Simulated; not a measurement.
**Optical spectrum of Te2W (model structure), level by level**

Aim: to see which settings the spectrum of Te2W (model structure) depends on, and what each costs. The cell was made here by substitution or stacking, whether or not such a phase is known.

Main program and level: unnamed code; DFT, PBE, plane-wave PAW, default files, scalar-relativistic, independent-particle optical response without local fields.

### Step 1. The starting structure

The cell holds 3 atoms: 1 W and 2 Te. Cell: a = 3.620 Å, b = 6.270 Å, c = 31.079 Å, α = 90.0°, β = 90.0°, γ = 30.0°. All Mo replaced by W in a single layer of Te2Mo. Vacuum lies along c. The height across the vacuum is the one that the program set for its solve, not the one typed.

Structure file:

```cif
data_structure
_symmetry_space_group_name_H-M 'P 1'
_symmetry_Int_Tables_number 1
_cell_length_a 3.6200
_cell_length_b 6.2700
_cell_length_c 31.0788
_cell_angle_alpha 90.000
_cell_angle_beta 90.000
_cell_angle_gamma 30.000
_cell_volume 352.71
loop_
_atom_site_label
_atom_site_type_symbol
_atom_site_fract_x
_atom_site_fract_y
_atom_site_fract_z
_atom_site_occupancy
W1 W 0.00000 0.33333 0.31503 1
Te2 Te 0.00000 0.00000 0.37355 1
Te3 Te 0.00000 0.00000 0.25645 1
```

### Step 2. Relaxation

The structure was built or cut out here, so it is relaxed before any spectrum is computed.

This step: DFT, PBE, plane-wave PAW, default files, scalar-relativistic, relaxation.

The input, input.yaml:

```yaml
crystal:
  lattice:
    - [3.6200076, 0.0, 0.0]
    - [5.4300114, 3.13501854, 0.0]
    - [0.0, 0.0, 19.57947964]
  atoms:
    - { symbol: W, position: [0.0, 0.33333333, 0.50004662] }
    - { symbol: Te, position: [0.0, 0.0, 0.59293953] }
    - { symbol: Te, position: [0.0, 0.0, 0.40706047] }
  periodic: [true, true, false]
kpoints:
  mp_grid: { grid: [14, 14, 1] }
scf:
  occupations: { method: fermi_dirac, width: 0.05 }
hamiltonian:
  xc: pbe
  pseudopotentials: { kind: paw }
output:
  forces: true
  stress: true
relax:
  f_tol: 0.02
  max_steps: 50
  cell: {}
```

The run is started by

```console
> dft run input.yaml --threads 4 --pin off --max-ram 8192MiB --backend cpu --events-out ev --progress --plain --runs-dir out
```

Numbers of over 12 decimals in the logs are rounded to 6 here.

The log of the run:

```text
[...]
cell:  # Å, volume = 340.8062 Å³
    - [3.558411, 8.317241191495142e-16, 0]
    - [5.337616, 3.081674, 0]
    - [0, 0, 31.078831]
  atoms:
    - { symbol: W, position: [1.1102230246251565e-16, 0.333333, 0.315007] }
    - { symbol: Te, position: [-1.2333661992389653e-19, 1.2335811476632911e-17, 0.373354] }
    - { symbol: Te, position: [1.3577914998613463e-19, 1.2335811476632911e-17, 0.256659] }
[key lines of the parts left out:]
SCF converged after 8 iterations
Free energy (F): -24344.933742 eV
Fermi energy:    -4.139486 eV
P = ½ c Tr σ = 0.0031 N/m
```

Elapsed: 23 s, on 4 threads of Intel Xeon Platinum 8488C (Sapphire Rapids), shared host; peak memory 0.86 GiB.

With the open boundary the program solves in a cell lengthened to 31.1 Å along the normal; volumes below are of that cell.

Relaxation path:

```tsv
step	energy less that of the first step (eV)	largest force component (eV/Å)	volume (Å³)
1	0.0000	0.4132	352.71
2	0.0477	1.1677	340.48
3	-0.0289	0.0779	345.90
4	-0.0333	0.0213	339.69
5	-0.0335	0.0048	340.81
6*	-0.0329	0.0049	340.81
```

Relaxation steps marked * repeat the geometry before them on a plane-wave basis chosen anew for their cell, so energy and pressure can jump there. Relaxation step 2 was tried and not accepted.

Forces are held to the 6 operations that the run works with; a distortion that breaks them can't arise in this run.

```tsv
cell as run	before	after	change
a (Å)	3.620	3.558	-1.7 %
b (Å)	6.270	6.163	-1.7 %
```

The relaxed structure:

```
W Te
1.0
     3.55841    0.00000    0.00000
     5.33762    3.08167    0.00000
     0.00000    0.00000   31.07883
W Te
1 2
Direct
  0.00000 0.33333 0.31501
  0.00000 0.00000 0.37335
  0.00000 0.00000 0.25666
```

The relaxation ends with a largest force component of 0.0049 eV/Å.

### Step 3. Spectrum

With the density converged, the vertical transitions are summed over the zone.

This step: DFT, PBE, plane-wave PAW, default files, scalar-relativistic, independent-particle optical response without local fields.

The input, input.yaml:

```yaml
crystal:
  lattice:
    - [3.5584109922, 0.0, 0.0]
    - [5.3376164883, 3.0816743163, 0.0]
    - [0.0, 0.0, 18.63]
  atoms:
    - { symbol: W, position: [0.0, 0.3333333333, 0.4999999981] }
    - { symbol: Te, position: [0.0, 0.0, 0.5973360743] }
    - { symbol: Te, position: [0.0, 0.0, 0.4026639257] }
kpoints:
  mp_grid: { grid: [15, 15, 1] }
scf:
  occupations: { method: fixed }
hamiltonian:
  xc: pbe
  pseudopotentials: { kind: paw }
output:
  optics:
    e_range: [0, 10]
    de: 0.05
    sigma: 0.1
    nscf_kmesh: { grid: [27, 27, 1] }
    bands: { spectra_wanted_up_to: 10 }
```

The log of the run:

```text
[...]
Crystal: 3 atoms, lattice volume = 204.294 Å³
Basis set: ecut = 420 eV, 3957 PW (Γ)
Bands: 28, of which v1, the nominal top of the filled ones, is band 23 counted from 1 (22 counted from 0)
[...]
k-points: 27 of 225 (time reversal used)
[...]
SCF 1 converged in 10 iterations: F = -24344.933827 eV  dr2 = 1.72e-12
[...]
SCF converged after 10 iterations
Free energy (F): -24344.933827 eV
[...]
Fermi energy:    1.755460 eV
[...]
(head of the table of spectra)
# eps_inf(xx yy zz) = 7.907180 7.907180 4.335382
# eps_inf_bands = all
# eps_inf_summed_bands(xx yy zz) = 7.840454 7.840454 4.272754
# eps_inf_completed(xx yy zz) = 7.907180 7.907180 4.335382
# k_sum = mesh_cells
# eps2_relative_error = 0.0077
# eps_inf_relative_error = 0.0038
# f_sum_n_eff(xx yy zz) = 23.911477 23.911477 24.313514 of n_electrons = 46.000000
# f_sum_n_eff_momentum_only(xx yy zz) = 17.982812 17.982812 18.270213
# n_bands = 50
# n_bands_set_by = photon_energy
# valid_up_to_ev = 13.323371
# evaluated_top_ev = 90.400000
# all_electron_strengths = true
# band_completion = completed
# lanczos_steps = 9
# wanted_up_to_ev = 10.000000
# change_inside_cells = 0.0003 (estimated)
```

Run time: 34 s. Hardware: 4 threads; peak memory 1.7 GiB; 2.2 min of CPU time.

Numbers from this step:

| Property | Result |
| --- | --- |
| static polarisability along x | 10.24 Å |
| onset (0.5 % absorbance, or the direct gap if higher) | 1.061 eV |
| strongest absorbance peak | 3.698 eV |
| peak absorbance | 24.04 % |
| least direct gap on the mesh | 1.061 eV |
| bands summed | 50 |
| spectra valid up to | 13.32 eV |
| program's estimate of the k-sum error in Im epsilon | 0.77 % |
| electrons in the f-sum | 23.91 |

The absorbance of the free sheet, E ∥ x or y has structure finer than the step of the table below, so its rows give means over 0.5 eV, whole bins alone (the curve runs from 0 to 10 eV). Peaks (eV: height): 2.00: 16.6, 3.70: 24.0, 5.35: 23.6, 8.55: 17.9.

Table of absorbance of the free sheet, E ∥ x or y by photon energy; means over each step:

```tsv
photon energy (eV)	absorbance of the free sheet, E ∥ x or y (%)
0.5	0
1.0	1.49
1.5	3.87
2.0	13.6
2.5	11.0
3.0	16.1
3.5	22.5
4.0	20.7
4.5	15.5
5.0	16.1
5.5	18.8
6.0	8.21
6.5	8.90
7.0	9.72
7.5	8.80
8.0	13.3
8.5	16.3
9.0	15.6
9.5	12.8
```

### Step 4. Line width, 0.2 eV

Only the lines' width or shape changes, not the transitions.

input.yaml, as its differences from that of step 3:

```diff
@@ -20,3 +20,3 @@
     de: 0.05
-    sigma: 0.1
+    sigma: 0.2
     nscf_kmesh: { grid: [27, 27, 1] }
```

The log of the run:

```text
[...]
Crystal: 3 atoms, lattice volume = 204.294 Å³
Basis set: ecut = 420 eV, 3957 PW (Γ)
Bands: 28, of which v1, the nominal top of the filled ones, is band 23 counted from 1 (22 counted from 0)
[...]
k-points: 27 of 225 (time reversal used)
[...]
SCF 1 converged in 10 iterations: F = -24344.933827 eV  dr2 = 1.72e-12
[...]
SCF converged after 10 iterations
Free energy (F): -24344.933827 eV
[...]
Fermi energy:    1.755460 eV
[...]
(head of the table of spectra)
# eps_inf(xx yy zz) = 7.926812 7.926812 4.337425
# eps_inf_bands = all
# eps_inf_summed_bands(xx yy zz) = 7.862512 7.862512 4.276585
# eps_inf_completed(xx yy zz) = 7.926812 7.926812 4.337425
# k_sum = mesh_cells
# eps2_relative_error = 0.0040
# eps_inf_relative_error = 0.0038
# f_sum_n_eff(xx yy zz) = 24.115238 24.115238 24.483850 of n_electrons = 46.000000
# f_sum_n_eff_momentum_only(xx yy zz) = 18.079424 18.079424 18.348065
# n_bands = 51
# n_bands_set_by = photon_energy
# valid_up_to_ev = 13.321100
# evaluated_top_ev = 91.050000
# all_electron_strengths = true
# band_completion = completed
# lanczos_steps = 9
# wanted_up_to_ev = 10.000000
# change_inside_cells = 0.0002 (estimated)
```

Run time: 34 s. Hardware: 4 threads; peak memory 1.7 GiB.

Numbers from this step:

| Property | Result |
| --- | --- |
| static polarisability along x | 10.27 Å |
| strongest absorbance peak | 3.681 eV |
| peak absorbance | 22.93 % |
| bands summed | 51 |
| program's estimate of the k-sum error in Im epsilon | 0.4 % |
| electrons in the f-sum | 24.12 |

The runs together. The absorbance of the free sheet by photon energy; read off at these points:

```tsv
photon energy (eV)	base run (%)	line width, 0.2 eV (%)
0.500	0	7.2e-5
0.750	0	0.0404
1.000	0.762	1.20
1.250	3.82	3.47
1.500	3.68	3.85
1.750	5.28	7.15
2.000	16.6	14.5
2.250	13.7	14.3
2.500	12.1	11.5
2.750	8.07	9.19
3.000	17.0	16.5
3.250	21.9	21.7
3.500	22.1	22.3
3.700	24.0	22.9
3.750	23.5	22.8
4.000	22.4	21.2
4.250	16.9	17.4
4.500	14.5	15.2
4.750	16.9	15.7
5.000	14.9	15.7
5.250	21.2	20.0
5.350	23.6	21.1
5.500	19.7	19.3
5.750	11.3	12.5
6.000	7.12	7.99
6.250	7.44	7.21
6.500	8.86	8.87
6.750	10.8	10.5
7.000	9.52	9.71
7.250	8.29	8.70
7.500	8.76	8.81
7.750	9.86	10.3
8.000	12.3	13.1
8.250	16.5	15.5
8.500	17.1	16.5
8.550	17.9	16.6
8.750	15.0	15.9
9.000	16.4	15.9
9.250	14.1	14.4
9.500	12.2	12.7
9.750	11.8	11.7
10.000	9.97	9.86
```

The static polarisability goes from 10.2 to 10.3 Å, the least direct gap stays at 1.06 eV, the onset stays at 1.06 eV and the strongest peak goes from 3.70 to 3.68 eV, at about the same cost.

### Step 5. Functional PBEsol

Another local or semilocal functional on the same cell shows how much of the result is the choice of functional.

This step: DFT, PBEsol, plane-wave PAW, default files, scalar-relativistic, independent-particle optical response without local fields.

input.yaml, as its differences from that of step 4:

```diff
@@ -14,3 +14,3 @@
 hamiltonian:
-  xc: pbe
+  xc: pbesol
   pseudopotentials: { kind: paw }
@@ -20,3 +20,3 @@
     de: 0.05
-    sigma: 0.2
+    sigma: 0.1
     nscf_kmesh: { grid: [27, 27, 1] }
```

The log of the run:

```text
[...]
Crystal: 3 atoms, lattice volume = 204.294 Å³
Basis set: ecut = 420 eV, 3957 PW (Γ)
Bands: 28, of which v1, the nominal top of the filled ones, is band 23 counted from 1 (22 counted from 0)
[...]
k-points: 27 of 225 (time reversal used)
[...]
SCF 1 converged in 11 iterations: F = -24059.745492 eV  dr2 = 2.85e-13
[...]
SCF converged after 11 iterations
Free energy (F): -24059.745492 eV
[...]
Fermi energy:    1.647446 eV
[...]
(head of the table of spectra)
# eps_inf(xx yy zz) = 7.976507 7.976507 4.338624
# eps_inf_bands = all
# eps_inf_summed_bands(xx yy zz) = 7.909920 7.909920 4.276104
# eps_inf_completed(xx yy zz) = 7.976507 7.976507 4.338624
# k_sum = mesh_cells
# eps2_relative_error = 0.0076
# eps_inf_relative_error = 0.0038
# f_sum_n_eff(xx yy zz) = 23.948902 23.948902 24.353076 of n_electrons = 46.000000
# f_sum_n_eff_momentum_only(xx yy zz) = 17.998879 17.998879 18.286952
# n_bands = 50
# n_bands_set_by = photon_energy
# valid_up_to_ev = 13.414393
# evaluated_top_ev = 90.450000
# all_electron_strengths = true
# band_completion = completed
# lanczos_steps = 9
# wanted_up_to_ev = 10.000000
# change_inside_cells = 0.0003 (estimated)
```

Elapsed: 35 s, on 4 threads; peak memory 1.7 GiB; 2.2 min of CPU time.

Read-outs, printed or worked out from the files:

```
static polarisability along x                         : 10.34 Å
onset (0.5 % absorbance, or the direct gap if higher) : 1.055 eV
strongest absorbance peak                             : 3.689 eV
peak absorbance                                       : 24.24 %
least direct gap on the mesh                          : 1.055 eV
bands summed                                          : 50
spectra valid up to                                   : 13.41 eV
program's estimate of the k-sum error in Im epsilon   : 0.76 %
electrons in the f-sum                                : 23.95
```

The absorbance of the free sheet has structure finer than the step of the table below, so its rows give means over 0.5 eV, whole bins alone (the curve runs from 0 to 10 eV). Peaks (eV: height): base run 2.00: 16.6, 3.70: 24.0, 5.35: 23.6, 8.55: 17.9; functional PBEsol 2.00: 16.6, 3.70: 24.2, 5.30: 23.5, 6.80: 11.5, 8.60: 18.2.

The runs together. The absorbance of the free sheet by photon energy; means over each step:

```tsv
photon energy (eV)	base run (%)	functional PBEsol (%)
0.5	0	0
1.0	1.49	1.53
1.5	3.87	3.88
2.0	13.6	13.8
2.5	11.0	10.8
3.0	16.1	16.7
3.5	22.5	22.6
4.0	20.7	20.6
4.5	15.5	15.4
5.0	16.1	16.3
5.5	18.8	18.5
6.0	8.21	8.26
6.5	8.90	9.03
7.0	9.72	10.2
7.5	8.80	8.66
8.0	13.3	13.3
8.5	16.3	16.3
9.0	15.6	15.7
9.5	12.8	12.2
```

The static polarisability goes from 10.2 to 10.3 Å, the least direct gap stays at 1.06 eV, the onset stays at 1.06 eV and the strongest peak goes from 3.70 to 3.69 eV, at about the same cost.

### Step 6. A changed input

In this try the input is made faulty on purpose, to show what that does.

This step: DFT, PBE, plane-wave PAW, default files, scalar-relativistic, independent-particle optical response without local fields.

input.yaml, as its differences from that of step 5:

```diff
@@ -13,4 +13,5 @@
   occupations: { method: fixed }
+  max_iter: 60
 hamiltonian:
-  xc: pbesol
+  xc: pbe
   pseudopotentials: { kind: paw }
@@ -23 +24,2 @@
     bands: { spectra_wanted_up_to: 10 }
+    scheme: tetrahedron
```

The log of the run:

```text
Error: YAML parse error: error: line 25 column 5: unknown variant `tetrahedron`, expected one of fermi_dirac, gaussian, methfessel_paxton
  --> <input>:25:5
   |
23 |     nscf_kmesh: { grid: [27, 27, 1] }
24 |     bands: { spectra_wanted_up_to: 10 }
25 |     scheme: tetrahedron
   |     ^ unknown variant `tetrahedron`, expected one of fermi_dirac, gaussian, methfessel_paxton
```

Wall time 0.02 s (4 threads); peak memory 0.032 GiB.

The run ended with an error.

The program's message: “Error: YAML parse error: error: line 25 column 5: unknown variant `tetrahedron`, expected one of fermi_dirac, gaussian, methfessel_paxton”

The change that led to it: output.optics.scheme = "tetrahedron".

The cure is to go back to the base run's input.

(Continued in part 2 of 2.)

[Logs are printed without paths, hosts, clocks, repeated set-up lines and the standing remarks that a program may print on its own settings, such as how far it seeks lower states.]

[Hosts, paths, dates, database ids (printed as entryN), source tags and the programs' standing remarks are cut or masked in the printed files.]
